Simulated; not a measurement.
# Charge state +2 of Si_Mg in MgH2 (Pbcn), part 2 of 2

Aim: the structure, spin and electronic states of Si_Mg in MgH2 (Pbcn) with charge +2. The model is a cell of 96 host atoms with 1 Mg taken out and 1 Si put in.

Plane-wave PAW DFT, PBEsol; relaxation and single points of a defect supercell at fixed charge in a uniform background.

So far: The structure; Relaxing the atoms, PBEsol.

## Step 3: Single point on the relaxed structure

Level of this step: plane-wave PAW DFT, PBEsol; single point of a charged defect supercell on the structure relaxed with PBEsol.

The relaxed structure is kept and the sampling changed to a 2×2×2 shifted mesh. This run also reports how far each state near the gap is spread.

The sampling is now a 2×2×2 shifted mesh.

Contents of qp2.point/input.yaml:

```yaml
crystal:
  checkpoint: "../qp2.relax.run"
  host: checkpoint
total_charge: 2
basis:
  ecutwfc: 420
  xc_grid: 2
hamiltonian:
  xc: pbesol
kpoints:
  mp_grid: { grid: [2, 2, 2], shift: [0.5, 0.5, 0.5] }
scf:
  occupations: { method: fermi_dirac, width: 0.01 }
  max_iter: 60
output:
  forces: true
  eigenvalues: true
  charged_corrections:
    epsilon: [4.23, 4.33, 4.34]
    static_epsilon: [11.82, 11.4, 11.83]
    defect_position: [0.5, 0.665234, 0.375]
  eigenstates: { localisation: true }
  populations: true
  band_densities: [{ bands: [v1, v1] }, { bands: [c1, c1] }]
  write_density: true
  write_potential: true
  volumetric_format: npy
checkpoint:
  read: "../qp2.relax.run"
  write: "../qp2.point.run"
  compress: false
  write_wavefunctions: false
  write_every: 100000
```

Started as:

```
$ dft run input.yaml --threads 4 --pin off --max-ram 7536MiB --backend cpu --events-out ev --progress --plain --runs-dir out
```

Numbers of over 12 decimals in the logs are rounded to 6 here.

Log:

```text
[...]
crystal.checkpoint: the structure is that of <dir>, a `relax` run, at its step 7: its result, under pbesol at a charge of 2 e; 96 atoms read, 0 with a starting moment; crystal.structure_sha256 for this input is
[...]
Crystal: 96 atoms, lattice volume = 945.341 Å³
Basis set: ecut = 420 eV, 18469 PW (Γ), exchange–correlation on 120×150×144 points (8 copies of the dense FFT grid, shifted against one another)
Bands: 284, of which v1, the nominal top of the filled ones, is band 188 counted from 1 (187 counted from 0)
Symmetry: 1 space group operations
[...]
k-points: 4 of 8 (time reversal used)
[...]
iter 1 solved again at ethr=4.02e-8 eV; its pass at ethr=3.10e-3 eV (dr2=1.51e-4 eV) is discarded
[...]
SCF iter   4: F=-60921.391262 eV  HF=-60921.391262 eV  |F-HF|=2.70e-9  |Δ(HF+E_count)|=   3.76e-7  Δρ=1.22e-6  dr2=1.53e-8  ethr=2.66e-11  ⟨swp⟩=13.2  Hψ=7725  notcnv=0
SCF 1 converged in 4 iterations: F = -60921.391262 eV  dr2 = 1.53e-8
[...]
SCF converged after 4 iterations
Free energy (F): -60921.391262 eV
[...]
Internal energy: -60921.391262 eV  (E = F + TS)
E sigma→0 (E₀):  -60921.391262 eV
Fermi energy:    3.760263 eV
[...]
--- Forces (eV/Å), atoms counted from 1 ---
  atom   1  Mg    -0.00000061     0.00119911    -0.00074126
  atom   2  Mg     0.00006165     0.00088294     0.00069787
  [... 2 atoms left out ...]
  atom   5  H     -0.00016127     0.00333654    -0.00147753
  [... 25 atoms left out ...]
  atom  31  H     -0.00347090    -0.00988187    -0.00807618
  [... 1 atom left out ...]
  atom  33  H     -0.00036399    -0.00055010     0.00176251
  [... 1 atom left out ...]
  atom  35  H     -0.00655071     0.00825983    -0.00749823
  [... 32 atoms left out ...]
  atom  68  H      0.00413221     0.00514112     0.00223027
  [... 5 atoms left out ...]
  atom  74  Mg    -0.00324654     0.00010066    -0.00510557
  [... 1 atom left out ...]
  atom  76  Si    -0.00125349     0.00052842     0.00007066
  [... 1 atom left out ...]
  atom  78  H      0.00655926    -0.00490147     0.00587124
  [... 5 atoms left out ...]
  atom  84  H     -0.00501228     0.00082074    -0.00033120
  [... 9 atoms left out ...]
  atom  94  H      0.00508425     0.00126171     0.00959631
  [... 2 atoms left out ...]
  max |Σ_I F_I| component: 1.21e-5 eV/Å
[...]
F Makov-Payne    = n/a  (the rows are of the electrons' constant alone; dft place-levels tells what screens the charge)
[...]
--- Band table (eV) ---
[...]
[... further k-points left out ...]
--- Löwdin populations: 96 sites ---
  site symbol       q [e]
     0     Mg      8.5743
     1     Mg      8.5602
  [... 2 atoms left out ...]
     4      H      1.6503
  [... 25 atoms left out ...]
    30      H      1.3440
  [... 1 atom left out ...]
    32      H      1.2757
  [... 1 atom left out ...]
    34      H      1.3140
  [... 32 atoms left out ...]
    67      H      1.6500
  [... 5 atoms left out ...]
    73     Mg      8.5549
  [... 1 atom left out ...]
    75     Si      3.6231
  [... 1 atom left out ...]
    77      H      1.3436
  [... 5 atoms left out ...]
    83      H      1.2764
  [... 9 atoms left out ...]
    93      H      1.3138
  [... 2 atoms left out ...]
  spilling = 0.007079 (of n_electrons = 376.000000)
--- Band densities, each state counted as filled ---
  window                                       electrons  max residual (eV)  cut levels
  bands: [v1, v1]                               2.000000             2.1e-9           0
  bands: [c1, c1]                               2.000000             2.3e-4           0
```

Elapsed: 74 s, on 4 threads of Arm Neoverse V1, shared host; peak memory 4.7 GiB.

The column dr2 measures how far the density is from self-consistency, as an energy; F and HF (Harris–Foulkes) agree once it is small.

Under PBEsol at a 2×2×2 shifted mesh the largest force component on this structure is 0.01 eV/Å.

From eigenstates.tsv, first k-point; energies on the run's zero. The participation number counts the atoms that a state is spread over, of 96; bands count from 0.

```tsv
spin	band	energy (eV)	occupation	participation	largest share on	share
both	182	1.849	2.00	42.2	H46	0.06
both	183	1.922	2.00	36.9	H54	0.06
both	184	1.952	2.00	49.3	H9	0.05
both	185	2.029	2.00	39.7	H22	0.05
both	186	2.078	2.00	43.1	H56	0.05
both	187	2.103	2.00	46.4	H17	0.06
both	188	5.410	0.00	32.7	Si76	0.10
both	189	6.194	0.00	84.6	H31	0.03
both	190	6.284	0.00	78.2	H78	0.03
both	191	6.343	0.00	74.6	H35	0.03
both	192	6.505	0.00	70.5	H31	0.03
```

Under PBEsol at the first k-point of a 2×2×2 shifted mesh, the highest filled state is spread over 46 of 96 atoms, and the lowest empty one, 3.31 eV above it, is spread over 33 of 96 atoms.

Valence electrons by atom (Löwdin), nearest atoms first, with the excess over far atoms of the same element, which can also hold differences between inequivalent host sites (the log counts sites from 0):

```tsv
atom	distance from the centre (Å)	electrons	excess
Si76	0.19	3.623	-
H33	1.47	1.276	-0.388
H84	1.48	1.276	-0.388
H35	1.65	1.314	-0.350
H94	1.65	1.314	-0.350
H78	1.80	1.344	-0.320
H31	1.80	1.344	-0.320
H5	3.03	1.650	-0.014
```

Smooth density of the highest filled band in the ac plane at fractional y = 0.665, through the centre, with atoms of Mg and H and Si within 0.45 Å of it.

Values in units of 1e-2 Å⁻³, 13 rows by 16 columns, each cell a mean:
```
0.2 0.4 0.3 0.1 0.0 0.0 0.1 0.0 0.1 0.3 0.2 0.1 0.0 0.0 0.0 0.0
0.1 0.1 0.1 0.0 0.0 0.1 0.1 0.1 0.1 0.0 0.1 0.0 0.0 0.1 0.1 0.1
0.1 0.0 0.0 0.0 0.1 0.2 0.3 0.2 0.0 0.0 0.1 0.0 0.1 0.3 0.5 0.3
0.1 0.0 0.0 0.0 0.2 0.7 1.5 0.6 0.1 0.0 0.0 0.0 0.2 1.0 1.8 0.6
0.1 0.0 0.0 0.0 0.1 0.5 0.9 0.4 0.1 0.0 0.0 0.0 0.1 0.5 0.7 0.3
0.0 0.2 0.2 0.1 0.0 0.1 0.1 0.0 0.0 0.1 0.1 0.0 0.0 0.1 0.1 0.0
0.0 0.1 0.1 0.0 0.0 0.0 0.0 0.0 0.1 0.2 0.1 0.0 0.0 0.0 0.0 0.0
0.0 0.0 0.0 0.0 0.0 0.0 0.1 0.1 0.0 0.1 0.0 0.0 0.0 0.0 0.0 0.0
0.0 0.0 0.1 0.0 0.0 0.0 0.0 0.0 0.1 0.1 0.1 0.0 0.0 0.0 0.0 0.0
0.0 0.0 0.0 0.0 0.0 0.1 0.2 0.1 0.0 0.0 0.0 0.0 0.0 0.1 0.2 0.1
0.0 0.1 0.1 0.0 0.0 0.1 0.1 0.1 0.0 0.1 0.1 0.0 0.0 0.2 0.2 0.1
0.2 0.6 0.7 0.3 0.0 0.0 0.0 0.0 0.2 0.8 0.7 0.2 0.0 0.0 0.0 0.0
0.3 1.4 1.4 0.4 0.1 0.0 0.0 0.0 0.3 1.2 1.0 0.3 0.1 0.0 0.0 0.0
```
Columns run along a (9.0 Å), rows up along c (9.8 Å). Atoms in or near the plane, at fractional coordinates: Mg at (0.00, 0.38), H at (0.12, 0.04), H at (0.40, 0.24), Mg at (0.00, 0.88), H at (0.12, 0.54), H at (0.40, 0.70), Si at (0.50, 0.38), H at (0.60, 0.05), H at (0.88, 0.21), Mg at (0.50, 0.88), H at (0.60, 0.51), H at (0.88, 0.71).

Smooth density of the lowest empty band in the ac plane at fractional y = 0.665, through the centre, with atoms of Mg and H and Si within 0.45 Å of it.

Ten steps, logarithmic in the rise over the least value, from '0' (0.000 Å⁻³) to '9' (0.059 Å⁻³), each cell a mean:
```
2321001221013566643100012
1111000000012456542100001
1100000123334444421000001
1000001245543312100000111
2100002356653100011000122
3210012456654112333201333
3211012356652235555311444
3221000134422456776421343
3321000111123567877530133
3332123444334578887631123
4443235555422468887641023
3443345554234446766531013
3322345542578874344431012
2112344324899997313332101
2012333216998998412332101
1001233216999997313432111
2101234323799985244432222
3200245555456642455532333
3210246778742124565533444
3310256788764334555422344
3320246788765322332101233
3331146777654212100000123
3443035666542256532101123
3442023444322466643100122
```
Columns run along a (9.0 Å), rows up along c (9.8 Å). Atoms in or near the plane, at fractional coordinates: Mg at (0.00, 0.38), H at (0.12, 0.04), H at (0.40, 0.24), Mg at (0.00, 0.88), H at (0.12, 0.54), H at (0.40, 0.70), Si at (0.50, 0.38), H at (0.60, 0.05), H at (0.88, 0.21), Mg at (0.50, 0.88), H at (0.60, 0.51), H at (0.88, 0.71).

Electrostatic potential energy in the ac plane at fractional y = 0.665, through the centre, with atoms of Mg and H and Si within 0.45 Å of it. With pseudopotentials it is smooth inside the atoms' cores, unlike the true potential.

Ten even steps from '_' (-49 eV) to '@' (8 eV), each cell a mean:
```
##%%@@@@@@@@@@@@@@@@@@%%##%%%%@@@@@@@@@@@@@@@@%%%%
::++%%@@@@@@@@@@@@@@%%++::--**%%@@@@@@@@@@@@%%##--
__..**%%@@@@@@@@@@@@##..____--%%@@@@@@@@@@@@%%==__
__::##@@@@@@@@@@@@@@##::____++%%@@@@@@@@@@@@%%++__
++##%%@@@@@@@@@@@@@@%%##++**%%@@@@@@@@@@@@@@@@%%**
%%@@@@@@@@@@@@@@@@@@@@%%%%%%@@@@@@@@@@@@@@@@@@@@%%
@@@@@@@@@@@@@@@@@@%%##@@@@@@@@@@@@@@@@@@@@%%**%%@@
@@@@@@@@@@%%%%%%%%####@@@@@@@@@@@@@@%%%%%%%%%%@@@@
@@@@@@@@%%%%##%%%%@@@@@@@@@@@@@@@@%%%%%%%%@@@@@@@@
@@@@@@@@%%%%%%%%%%@@@@@@@@@@@@@@@@%%%%%%%%@@@@@@@@
@@@@%%##%%@@%%@@@@@@@@@@@@@@@@%%%%@@%%%%@@@@@@@@@@
@@@@%%%%@@@@@@@@@@@@@@@@@@@@##++%%@@@@@@@@@@@@@@@@
##%%%%@@@@@@@@@@@@@@@@%%####%%%%@@@@@@@@@@@@@@%%%%
::++%%@@@@@@@@@@@@@@##==..::++%%@@@@@@@@@@@@%%##--
__..**%%@@@@@@@@@@@@**..____--%%@@@@@@@@@@@@%%==__
__::##@@@@@@@@@@@@@@**::____==%%@@@@@@@@@@@@%%++__
++##%%@@@@@@@@@@@@@@%%**==++##@@@@@@@@@@@@@@@@%%**
%%@@@@@@@@@@@@@@@@##**%%%%%%@@@@@@@@@@@@@@@@@@@@%%
@@@@@@@@@@@@@@@@@@##**%%@@@@@@@@@@@@@@@@@@%%##@@@@
@@@@@@@@@@%%%%%%@@@@@@@@@@@@@@@@@@%%%%%%%%%%%%@@@@
@@@@@@@@@@%%%%%%%%@@@@@@@@@@@@@@@@%%####%%@@@@@@@@
@@@@@@@@%%%%%%%%@@@@@@@@@@@@@@%%%%%%%%##%%@@@@@@@@
@@@@##**%%@@@@@@@@@@@@@@@@@@%%**%%@@%%%%@@@@@@@@@@
@@@@%%%%@@@@@@@@@@@@@@@@@@@@@@%%@@@@@@@@@@@@@@@@@@
```
Columns run along a (9.0 Å; values clipped at the 3rd and 97th percentile), rows up along c (9.8 Å). Atoms in or near the plane, at fractional coordinates: Mg at (0.00, 0.38), H at (0.12, 0.04), H at (0.40, 0.24), Mg at (0.00, 0.88), H at (0.12, 0.54), H at (0.40, 0.70), Si at (0.50, 0.38), H at (0.60, 0.05), H at (0.88, 0.21), Mg at (0.50, 0.88), H at (0.60, 0.51), H at (0.88, 0.71).

From the caveats of place-levels on the PBEsol run of this state at a 2×2×2 shifted mesh, each cut to its opening words:

- charge +2: it parts from the run at its places by a charge that spreads by about 2.3 Å along one vector (1.7 Å or more is wide), by its potential at epsilon [4.23, 4.33, [...]
- charge +2: its displacements don't fall off away from the defect: farther atoms stand 0.034 Å off the host's places

## Step 4: Outcome

```
charge                                                                 : +2
total moment                                                           : none, the run has no spin polarisation
energy gained in the first finished relaxation of this state as set up : 3.79 eV, from the randomly displaced start
largest displacement from the ideal sites                              : 0.44 Å
neighbours of Si76                                                     : H 1.60, H 1.60, H 1.63, H 1.63, H 1.65, H 1.66 Å
move of Si76 off its site                                              : 0.20 Å
highest filled state at the first k-point                              : spread over 46 of 96 atoms
lowest empty state at the first k-point                                : 3.31 eV above it, spread over 33 of 96 atoms
```

What this shows: At charge +2 the cell relaxes by 3.79 eV from its start (a figure that depends in part on that start) in its first finished relaxation; after the last one (PBEsol) atoms stand up to 0.44 Å from the ideal sites; at the first k-point the highest filled state is spread over 46 of 96 atoms and the lowest empty one lies 3.31 eV above it. place-levels (PBEsol) holds charge +2 at 0 μB, and puts (+2/+1) at 2.49 eV (no change of the lowest state) above the valence top, with a gap of 3.40 eV. The energy fell by 3.788 eV from the randomly displaced start; against the sites as typed, H33 ends farthest off, by 0.44 Å, once the mean shift is taken out. Against a neutral run at the same places, place-levels reads the difference in charge as wide (2.34 Å where it is widest against the cell, wide from 1.70 Å); the carrier so read can be that of either run. Keep in mind: the images are only 9.0 Å apart; PBEsol makes the gap too small and tends to spread out bound carriers.

[Logs are printed without paths, hosts, clocks, repeated set-up lines and the standing remarks that a program may print on its own settings, such as how far it seeks lower states.]

[Hosts, paths, dates, database ids (printed as entryN), source tags and the programs' standing remarks are cut or masked in the printed files.]

[A defect's name tells the site on which it was built; relaxed atoms can leave that site.]

[For some hosts the program warned that the k-mesh of the response run may be too coarse for force constants and the static dielectric constant; such warnings are not shown here.]
